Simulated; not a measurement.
## NbC (Niobocarbide, Fm-3m): modes against biaxial strain in the (001) plane

Aim: how do the optical modes of NbC (Niobocarbide, Fm-3m) shift and split under this strain?

Program: an electronic-structure code. Level of theory: DFT LDA, scalar-relativistic, plane waves, PAW; PAW set soft_1. Results are calculated unless marked as measured.

## 1. The starting structure

The structure is cubic, space group Fm-3m (No. 225). Conventional cell: a = 4.469 Å, b = 4.469 Å, c = 4.469 Å, α = 90.00°, β = 90.00°, γ = 90.00°. Nearest to C lie 6 Nb at 2.23 Å. Nearest to Nb lie 6 C at 2.23 Å. Farther neighbours are not listed.

## 2. A rough relaxation first

The start is far from rest, so a relaxation with loose tolerances brings it close first.

File input.yaml:

```yaml
crystal:
  lattice:
    - [0.0, 2.23455, 2.23455]
    - [2.23455, 0.0, 2.23455]
    - [2.23455, 2.23455, 0.0]
  atoms:
    - { symbol: C, position: [0.5, 0.5, 0.5] }
    - { symbol: Nb, position: [0.0, 0.0, 0.0] }
kpoints:
  mp_grid: { grid: [8, 8, 8] }
hamiltonian:
  xc: lda
  pseudopotentials: { kind: paw, paw: { folder: soft_1 }, xc_functional: pbe }
scf:
  occupations: { method: gaussian, width: 0.1 }
output:
  forces: true
  stress: true
  eigenvalues: true
relax:
  adjacent_minimum: "off"
  f_tol: 0.05
  max_steps: 80
  cell: { stress_tol: 0.5 }
```

Command:

```console
> dft run input.yaml --threads 4 --pin off --max-ram 10240MiB --backend cpu --events-out ev --progress --plain --runs-dir out
```

Numbers of over 12 decimals in the logs are rounded to 6 here.

Output:

```text
The last accepted step is kept in <dir> (removed where the run ends without a failure and the disk answers)
Engine: dft, aarch64-unknown-linux-gnu
Pseudopotentials: kind: paw
Pseudopotential: C, paw, valence charge 4, recommended cutoff 420 eV (normal), soft_1/C.paw
Pseudopotential: Nb, paw, valence charge 13, recommended cutoff 420 eV (normal), soft_1/Nb.paw
Functional definition: SPW92
[...]
--- Relaxed structure (3 steps of the walk, 3 accepted, 1 SCFs on fresh bases) ---
  F+E_penalty+E_count = -4686.86165543 eV   max|allowed force component| = 1.617e-29 eV/Å   (the final SCF, on the basis selected at the relaxed cell)
  cell:  # Å, volume = 21.7095 Å³
    - [0, 2.214149, 2.214149]
    - [2.214149, 0, 2.214149]
    - [2.214149, 2.214149, 0.0]
  atoms:
    - { symbol: C, position: [0.500000, 0.500000, 0.500000] }
    - { symbol: Nb, position: [0, 0, 0] }
[key lines of the parts left out:]
SCF converged after 7 iterations
Free energy (F): -4686.861655 eV
Fermi energy:    19.254698 eV
P = ⅓ Tr σ = -0.2707 GPa (-2.707 kbar)
```

The job ended after 1.3 s (4 threads of Arm Neoverse V1, shared host; peak memory 0.28 GiB; 4 s of CPU time).

The steps of the relaxation:

```csv
step,energy less that of the first step (eV),largest force component (eV/Å),pressure (GPa),volume (Å³)
1,0.0000,0.0000,-8.89,22.32
2,-0.0133,0.0000,5.28,21.37
3,-0.0183,0.0000,-0.23,21.71
4*,-0.0177,0.0000,-0.27,21.71
```

Relaxation steps marked * repeat the geometry before them on a plane-wave basis chosen anew for their cell, so energy and pressure can jump there.

Forces are held to the 48 operations that the run works with; a distortion that breaks them can't arise in this run.

```csv
"conventional cell, symmetrised",before,after,change
a (Å),4.469,4.428,-0.9 %
b (Å),4.469,4.428,-0.9 %
c (Å),4.469,4.428,-0.9 %
volume (Å³/atom),11.16,10.85,-2.7 %
```

Final coordinates:

```xyz
2
Lattice="0.0000 2.2141 2.2141 2.2141 0.0000 2.2141 2.2141 2.2141 0.0000" Properties=species:S:1:pos:R:3 pbc="T T T"
C     2.2141    2.2141    2.2141
Nb    0.0000    0.0000    0.0000
```

Numbers from this step:

| Quantity | Value |
| --- | --- |
| pressure | -0.2707 GPa |
| volume per atom | 10.85 Å³ |
| gap on the k-mesh | 0 eV |

In this step the volume went from 11.16 to 10.85 Å³/atom.

## 3. Relaxation

The cell and atoms are relaxed, since residual forces and stress would shift the frequencies.

input.yaml, the sections that differ from step 2:

```yaml
crystal:
  lattice:
    - [0.0, 2.2141489242, 2.2141489242]
    - [2.2141489242, 0.0, 2.2141489242]
    - [2.2141489242, 2.2141489242, 0.0]
  atoms:
    - { symbol: C, position: [0.5, 0.5, 0.5] }
    - { symbol: Nb, position: [0.0, 0.0, 0.0] }
kpoints:
  mp_grid: { grid: [16, 16, 16] }
output:
  forces: true
  stress: true
  eigenvalues: true
  write_density: true
  write_potential: true
  elf: true
  volumetric_format: npy
relax:
  adjacent_minimum: "off"
  f_tol: 0.005
  max_steps: 80
  cell: { stress_tol: 0.05 }
# hamiltonian, scf: as in step 2
```

Output:

```text
[...]
Crystal: 2 atoms, lattice volume = 21.710 Å³
Basis set: ecut = 420 eV, 411 PW (Γ)
Bands: 13, of which v1, the nominal top of the filled ones, is band 9 counted from 1 (8 counted from 0)
Symmetry: 48 space group operations
[...]
k-points: 145 of 4096
[...]
SCF iter   1: F=—  HF=-4689.125783 eV  |F-HF|=—  |Δ(HF+E_count)|=         —  Δρ=1.68e-1  dr2=8.72e0  ethr=3.10e-3  ⟨swp⟩=5.0  Hψ=9159  notcnv=0
[...]
SCF iter   7: F=-4686.868574 eV  HF=-4686.868574 eV  |F-HF|=4.45e-10  |Δ(HF+E_count)|=   1.73e-8  Δρ=3.27e-6  dr2=1.49e-9  ethr=5.88e-10  ⟨swp⟩=9.7  Hψ=11962  notcnv=0
SCF 1 converged in 7 iterations: F = -4686.868574 eV  dr2 = 1.49e-9
[...]
relax step   1: F+E_penalty+E_count = -4686.86857356 eV  Δ(F+E_penalty+E_count) = +0.000e0 eV  max|allowed force component| = 4.667e-30 eV/Å  Δτ_max = 0.0000 Å  P = -0.296 GPa  Ω = 21.710 Å³  (7 SCF iters, dr2 threshold 1.00e-7 eV, accepted)
Crystal: 2 atoms, lattice volume = 21.681 Å³
[...]
SCF iter   6: F=-4686.868618 eV  HF=-4686.868618 eV  |F-HF|=9.09e-13  |Δ(HF+E_count)|=  2.73e-12  Δρ=6.16e-8  dr2=1.02e-12  ethr=1.00e-12  ⟨swp⟩=4.0  Hψ=7460  notcnv=0
SCF 2 converged in 6 iterations: F = -4686.868618 eV  dr2 = 1.02e-12
relax step   2: F+E_penalty+E_count = -4686.86861844 eV  Δ(F+E_penalty+E_count) = -4.489e-5 eV  max|allowed force component| = 2.465e-30 eV/Å  Δτ_max = 0.0000 Å  P = +0.141 GPa  Ω = 21.681 Å³  energy of the carried Pulay correction = +3.109e-5 eV  (6 SCF iters, dr2 threshold 2.00e-7 eV, accepted)
Crystal: 2 atoms, lattice volume = 21.690 Å³
[...]
SCF iter   6: F=-4686.868612 eV  HF=-4686.868612 eV  |F-HF|=9.09e-13  |Δ(HF+E_count)|=  9.09e-13  Δρ=2.22e-8  dr2=1.24e-13  ethr=1.00e-12  ⟨swp⟩=3.5  Hψ=6607  notcnv=0
SCF 3 converged in 6 iterations: F = -4686.868612 eV  dr2 = 1.24e-13
relax step   3: F+E_penalty+E_count = -4686.86861244 eV  Δ(F+E_penalty+E_count) = +6.007e-6 eV  max|allowed force component| = 1.167e-30 eV/Å  Δτ_max = 0.0000 Å  P = -0.000 GPa  Ω = 21.690 Å³  energy of the carried Pulay correction = +2.107e-5 eV  (6 SCF iters, accepted)
[...]
SCF iter   1: F=—  HF=-4686.868605 eV  |F-HF|=—  |Δ(HF+E_count)|=         —  Δρ=1.32e-6  dr2=2.25e-10  ethr=2.90e-8  ⟨swp⟩=3.2  Hψ=15048  notcnv=0
eigensolver tolerance schedule: the retry pair's looser diagonalisation over-reported the residual by 21939.24 of it (diagonalisation noise at 0.26 of the residual, at the tolerance the schedule requests for it); recorded, not acted on — ethr = c·dr2/N_el stays at c = 1.0e-1
[...]
SCF iter   2: F=—  HF=-4686.868604 eV  |F-HF|=—  |Δ(HF+E_count)|=   9.37e-7  Δρ=5.82e-7  dr2=1.91e-11  ethr=1.32e-12  ⟨swp⟩=3.0  Hψ=3887  notcnv=0
[...]
SCF iter   7: F=-4686.868604 eV  HF=-4686.868604 eV  |F-HF|=9.09e-13  |Δ(HF+E_count)|=  2.73e-12  Δρ=8.54e-10  dr2=1.63e-16  ethr=1.00e-12  ⟨swp⟩=1.9  Hψ=4750  notcnv=0
SCF 4 converged in 7 iterations: F = -4686.868604 eV  dr2 = 1.63e-16
relax step   4: F+E_penalty+E_count = -4686.86860383 eV  Δ(F+E_penalty+E_count) = +8.606e-6 eV  max|allowed force component| = 1.972e-30 eV/Å  Δτ_max = 0.0000 Å  P = -0.002 GPa  Ω = 21.690 Å³  stress off target by 1.53e-3 GPa  SCF on the basis re-selected at this cell (its energy is not comparable with the rows above)  (7 SCF iters)
[...]
SCF converged after 7 iterations
Free energy (F): -4686.868604 eV
[...]
Internal energy: -4686.865032 eV  (E = F + TS)
E sigma→0 (E₀):  -4686.866818 eV
Entropy (-TS):   -0.003571 eV (-1.786 meV/atom)
Fermi energy:    19.111644 eV
[...]
--- Stress (GPa, compression-positive) ---
       -0.001532      -0.000000      -0.000000
       -0.000000      -0.001532       0.000000
       -0.000000      -0.000000      -0.001532
  P = ⅓ Tr σ = -0.0015 GPa (-0.015 kbar)
--- Band table (eV; the first three rows and the last of 145) ---
  k-point 0: bands = [... 5 lower, 17.7524, 17.7524, 17.7524, 18.9001, 18.9001, 18.9001, 19.5130, 19.5130]
  k-point 1: bands = [... 5 lower, 17.2873, 17.5896, 17.5896, 18.3017, 18.3017, 19.1751, 20.4776, 20.4776]
  k-point 2: bands = [... 5 lower, 16.3961, 16.7928, 16.7928, 18.3716, 18.3716, 19.5686, 21.8038, 21.8038]
  k-point 144: bands = [... 5 lower, 14.3861, 14.7012, 14.7012, 20.7188, 20.7188, 22.5283, 24.5471, 24.8879]
--- Relaxed structure (3 steps of the walk, 3 accepted, 1 SCFs on fresh bases) ---
[...]
cell:  # Å, volume = 21.6903 Å³
    - [0, 2.213495, 2.213495]
    - [2.213495, 0, 2.213495]
    - [2.213495, 2.213495, 0]
  atoms:
    - { symbol: C, position: [0.5, 0.5, 0.5] }
    - { symbol: Nb, position: [0, 0, 0] }
```

Wall time 3.4 s (4 threads); peak memory 0.34 GiB.

Little changed from the start: no atom moved by 0.005 Å and no cell edge by 0.1 %.

This step gave:

| Item | Value |
| --- | --- |
| pressure | -0.001532 GPa |

Electrostatic potential energy in the ac plane of the conventional cell at fractional y = 0.000, with atoms of C and Nb within 0.2 Å of it. With pseudopotentials it is smooth inside the atoms' cores, unlike the true potential.

Ten even steps from '_' (-56 eV) to '@' (18 eV), each cell a mean:
```
__..==%%@@**::..==%%@@**--__
::==**@@@@@@****%%@@@@%%++--
**##%%@@@@@@@@@@@@@@@@@@%%**
@@@@@@@@@@@@%%%%%%@@@@@@@@@@
%%@@@@@@%%**====++%%@@@@@@%%
--**@@@@##==..__::++%%@@%%==
__--%%@@**::______==%%@@**..
..==%%@@**--____..==%%@@**::
**%%@@@@%%++--::==**@@@@@@**
@@@@@@@@@@%%****##%%@@@@@@@@
%%%%@@@@@@@@@@@@@@@@@@@@@@%%
==++%%@@@@@@%%%%@@@@@@%%**==
__::++%%@@%%==--**@@@@##==..
____==%%@@**..__--%%@@**::__
```
Columns run along a (4.4 Å; values clipped at the 3rd and 97th percentile), rows up along c (4.4 Å), edges of the conventional cell, whose origin can differ from the input's. Atoms in or near the plane, at fractional coordinates: C at (0.50, 0.00), C at (0.00, 0.50), Nb at (0.00, 0.00), Nb at (0.50, 0.50).

ELF in the ac plane of the conventional cell at fractional y = 0.000, with atoms of C and Nb within 0.2 Å of it. It is the smooth field of the valence electrons, not physical close to the nuclei.

Ten even steps from '_' (0.10) to '@' (0.76), each cell a mean:
```
++@@##::##@@==::##@@====@@**
@@%%==..**@@@@@@@@%%--::##@@
==--....==**####**++::..::==
==----::....::::::....::--==
@@@@##--..==####**::..++%%@@
**%%@@----%%@@%%@@**::**@@##
__**@@====@@++::%%##::##@@::
::##@@====@@**++@@##::##@@==
@@@@%%--::##@@@@%%==..**@@@@
##**++::..::====--....==**##
::::....::--====----::....::
##**::..++%%@@@@@@##--..==##
%%@@**::**@@##**%%@@----%%@@
::%%##::##@@::__**@@====@@++
```
Columns run along a (4.4 Å), rows up along c (4.4 Å), edges of the conventional cell, whose origin can differ from the input's. Atoms in or near the plane, at fractional coordinates: C at (0.50, 0.00), C at (0.00, 0.50), Nb at (0.00, 0.00), Nb at (0.50, 0.50).

Valence density in the ac plane of the conventional cell at fractional y = 0.000, with atoms of C and Nb within 0.2 Å of it. It is the smooth field of the valence electrons, not physical close to the nuclei.

Values in e/Å³, 14 rows by 14 columns, each cell a mean:
```
5.1 4.5 2.0 0.6 0.6 1.2 1.6 1.7 1.5 0.9 0.5 1.1 3.3 5.0
3.7 2.6 1.0 0.4 0.5 0.8 1.2 1.3 1.0 0.6 0.4 0.6 1.7 3.3
1.2 0.8 0.4 0.3 0.3 0.5 0.6 0.7 0.5 0.4 0.3 0.3 0.6 1.1
0.6 0.5 0.3 0.3 0.3 0.4 0.6 0.7 0.5 0.3 0.2 0.3 0.4 0.5
0.9 0.7 0.5 0.3 0.4 1.0 2.0 2.3 1.5 0.6 0.3 0.4 0.6 0.9
1.6 1.3 0.7 0.5 0.8 2.6 4.5 4.8 3.7 1.5 0.5 0.5 1.0 1.5
1.6 1.6 0.9 0.6 1.2 3.7 5.1 4.8 4.8 2.3 0.7 0.7 1.3 1.7
1.7 1.5 0.9 0.5 1.1 3.3 5.0 5.1 4.5 2.0 0.6 0.6 1.2 1.6
1.3 1.0 0.6 0.4 0.6 1.7 3.3 3.7 2.6 1.0 0.4 0.5 0.8 1.2
0.7 0.5 0.4 0.3 0.3 0.6 1.1 1.2 0.8 0.4 0.3 0.3 0.5 0.6
0.7 0.5 0.3 0.2 0.3 0.4 0.5 0.6 0.5 0.3 0.3 0.3 0.4 0.6
2.3 1.5 0.6 0.3 0.4 0.6 0.9 0.9 0.7 0.5 0.3 0.4 1.0 2.0
4.8 3.7 1.5 0.5 0.5 1.0 1.5 1.6 1.3 0.7 0.5 0.8 2.6 4.5
4.8 4.8 2.3 0.7 0.7 1.3 1.7 1.6 1.6 0.9 0.6 1.2 3.7 5.1
```
Columns run along a (4.4 Å), rows up along c (4.4 Å), edges of the conventional cell, whose origin can differ from the input's. Atoms in or near the plane, at fractional coordinates: C at (0.50, 0.00), C at (0.00, 0.50), Nb at (0.00, 0.00), Nb at (0.50, 0.50).

In this step the volume went from 10.85 to 10.85 Å³/atom.

## 4. Tight relaxation

Phonons need small forces and stress, so the relaxation is finished with tight tolerances on 16×16×16 k points.

input.yaml, the sections that differ from step 3:

```yaml
crystal:
  lattice:
    - [0.0, 2.2134952015, 2.2134952015]
    - [2.2134952015, 0.0, 2.2134952015]
    - [2.2134952015, 2.2134952015, 0.0]
  atoms:
    - { symbol: C, position: [0.5, 0.5, 0.5] }
    - { symbol: Nb, position: [0.0, 0.0, 0.0] }
scf:
  occupations: { method: methfessel_paxton, width: 0.2 }
output:
  forces: true
  stress: true
  eigenvalues: true
relax:
  adjacent_minimum: "off"
  f_tol: 0.001
  max_steps: 60
  cell: { stress_tol: 0.01 }
# kpoints, hamiltonian: as in step 3
```

Output:

```text
[...]
Crystal: 2 atoms, lattice volume = 21.690 Å³
Basis set: ecut = 420 eV, 411 PW (Γ)
Bands: 13, of which v1, the nominal top of the filled ones, is band 9 counted from 1 (8 counted from 0)
Symmetry: 48 space group operations
[...]
k-points: 145 of 4096
[...]
k-point 144: bands = [... 5 lower, 14.3873, 14.7025, 14.7025, 20.7203, 20.7203, 22.5300, 24.5490, 24.8900, ... 4 higher]
--- Relaxed structure (2 steps of the walk, 2 accepted, 1 SCFs on fresh bases) ---
[...]
cell:  # Å, volume = 21.6888 Å³
    - [0, 2.213445, 2.213445]
    - [2.213445, 0, 2.213445]
    - [2.213445, 2.213445, 0]
  atoms:
    - { symbol: C, position: [0.5, 0.5, 0.5] }
    - { symbol: Nb, position: [0, 0, 0] }
[key lines of the parts left out:]
SCF converged after 4 iterations
Free energy (F): -4686.866818 eV
Fermi energy:    19.119380 eV
P = ⅓ Tr σ = 0.0073 GPa (0.073 kbar)
```

The job ended after 2.8 s (4 threads; peak memory 0.35 GiB; 10 s of CPU time).

Little changed from the start: no atom moved by 0.005 Å and no cell edge by 0.1 %.

This step gave:

- pressure: 0.007307 GPa
- volume per atom: 10.84 Å³

The forces vanish by symmetry and the pressure is 0.007 GPa, within the tolerances set. The cell now holds 10.84 Å³/atom.

## 5. Modes at rest

The force constants come from the linear response of the density to a displacement.

The modes at rest are the reference of the series.

input.yaml, the sections that differ from step 4:

```yaml
crystal:
  lattice:
    - [0.0, 2.2134451066, 2.2134451066]
    - [2.2134451066, 0.0, 2.2134451066]
    - [2.2134451066, 2.2134451066, 0.0]
  atoms:
    - { symbol: C, position: [0.5, 0.5, 0.5] }
    - { symbol: Nb, position: [0.0, 0.0, 0.0] }
output:
  eigenvalues: true
phonons:
  method: dfpt
# kpoints, hamiltonian, scf: as in step 4
# relax: removed
```

Output:

```text
[...]
Crystal: 2 atoms, lattice volume = 21.689 Å³
Basis set: ecut = 420 eV, 411 PW (Γ), exchange–correlation on 48×48×48 points (8 copies of the dense FFT grid, shifted against one another)
Bands: 13, of which v1, the nominal top of the filled ones, is band 9 counted from 1 (8 counted from 0)
Symmetry: 48 space group operations
k-points: 349 of 4096 (irreducible under 8 space group operations, time reversal used)
[...]
SCF iter   1: F=—  HF=-4689.125386 eV  |F-HF|=—  |Δ(HF+E_count)|=         —  Δρ=1.68e-1  dr2=8.72e0  ethr=3.10e-3  ⟨swp⟩=5.0  Hψ=48777  notcnv=0  defer=4
[...]
SCF iter   9: F=-4686.866818 eV  HF=-4686.866818 eV  |F-HF|=5.46e-12  |Δ(HF+E_count)|=  2.73e-12  S|Δr|=    0.00e0  Δρ=1.32e-7  dr2=5.42e-12  ethr=1.00e-12  ⟨swp⟩=10.5  Hψ=29920  notcnv=0
SCF 1 converged in 9 iterations: F = -4686.866818 eV  dr2 = 5.42e-12
[...]
DFPT response loops at Γ: preconditioner auto → Kerker (q_TF=auto, 2.620 Å⁻¹) (partly filled bands, converged f_vac=0.000); β = 1.00, the filter's whole step (`scf.mixing.beta` (0.50) is not read by the response loops under this deck's `scf.mixing.preconditioner`; to damp them name `kerker` or `kerker_dos`, under which they read `scf.mixing.beta`, and type it under 1.00, their step now; both keys bind the ground state too); Broyden in place of MSR1
SCF converged after 9 iterations
[...]
Free energy (F): -4686.866818 eV
[...]
Internal energy: -4686.866613 eV  (E = F + TS)
E sigma→0 (E₀):  -4686.866767 eV
Entropy (-TS):   -0.000205 eV (-0.103 meV/atom)
Fermi energy:    19.119379 eV
Step filling:    the computed levels leave a gap of 0.0000 eV = 0.0 smearing widths at the electron count; against every level under it full and every level over it empty, smearing changes F+E_penalty+E_count by +0.083 meV and its σ→0 estimate by +0.134 meV
[...]
--- Band table (eV; the first three rows and the last of 349) ---
  k-point 0: bands = [... 5 lower, 17.7537, 17.7537, 17.7537, 18.9015, 18.9015, 18.9015, 19.5144, 19.5144, ... 4 higher]
  k-point 1: bands = [... 5 lower, 17.2885, 17.5909, 17.5909, 18.3031, 18.3031, 19.1765, 20.4791, 20.4791, ... 4 higher]
  k-point 2: bands = [... 5 lower, 16.3973, 16.7940, 16.7940, 18.3729, 18.3729, 19.5700, 21.8054, 21.8054, ... 4 higher]
  k-point 348: bands = [... 5 lower, 14.3873, 14.7025, 14.7025, 20.7203, 20.7203, 22.5300, 24.5490, 24.8900, ... 4 higher]
--- Phonons (Γ-DFPT): 2 representative perturbations + reference, on 349 of 4096 k-points (Σ response iterations 6) ---
  k mesh reduced under 8 symmetry operations, with k and −k counted as one. Each operation leaves every solved perturbation unchanged. A smaller set is not used because it would not reduce the number of displacements times k-points to solve
  ASR residual: 9.291e-5 → 0.000e0 eV/Å²; symmetrization residual: 4.130e-8 eV/Å²
  ASR residual per site (eV/Å²): 2.26e-5 9.29e-5
  Γ frequencies (cm⁻¹): 0.00 0.00 0.00 554.57 554.57 554.57
  non-analytic LO–TO correction: not included (Born effective charges unavailable; polar crystals: no LO–TO splitting at Γ)
```

Wall time 8.9 s (4 threads); peak memory 0.58 GiB; 33 s of CPU time.

In the SCF lines HF is the Harris–Foulkes energy and dr2 the Hartree energy of the density residual, in eV; the loop may stop once dr2 is under the threshold and the program's other checks hold. Hψ counts applications of the Hamiltonian.

Numbers from this step:

* sum-rule residual before enforcement: 9.29e-5 eV/Å²
* point group: m-3m
* highest optical mode at the zone centre (no LO-TO term): 554.6 cm⁻¹
* lowest optical zone-centre mode: 554.6 cm⁻¹

Patterns of degenerate modes are one choice out of their space. The modes at Γ (shares of kinetic energy by element, %):

```csv
mode,frequency (cm⁻¹),symmetry,C %,Nb %
1,0.0,acoustic,11,89
2,0.0,acoustic,11,89
3,0.0,acoustic,11,89
4,554.6,T1u,89,11
5,554.6,T1u,89,11
6,554.6,T1u,89,11
```

Displacements in mode 6 (554.6 cm⁻¹), the largest set to 1:
```
C1   0.00  0.08  1.00
Nb2  0.00 -0.01 -0.13
```

Before it was imposed, the acoustic sum rule was missed by 9.3e-5 eV/Å². Small misses are needed for a sound result but don't prove that mesh and cutoff are converged. The lowest optical mode is real, 555 cm⁻¹.

[end of part 1 of 2]

[Logs are printed without paths, hosts, clocks, repeated set-up lines and the standing remarks that a program may print on its own settings, such as how far it seeks lower states.]

[Hosts, paths, dates, database ids (printed as entryN), source tags and the programs' standing remarks are cut or masked in the printed files.]
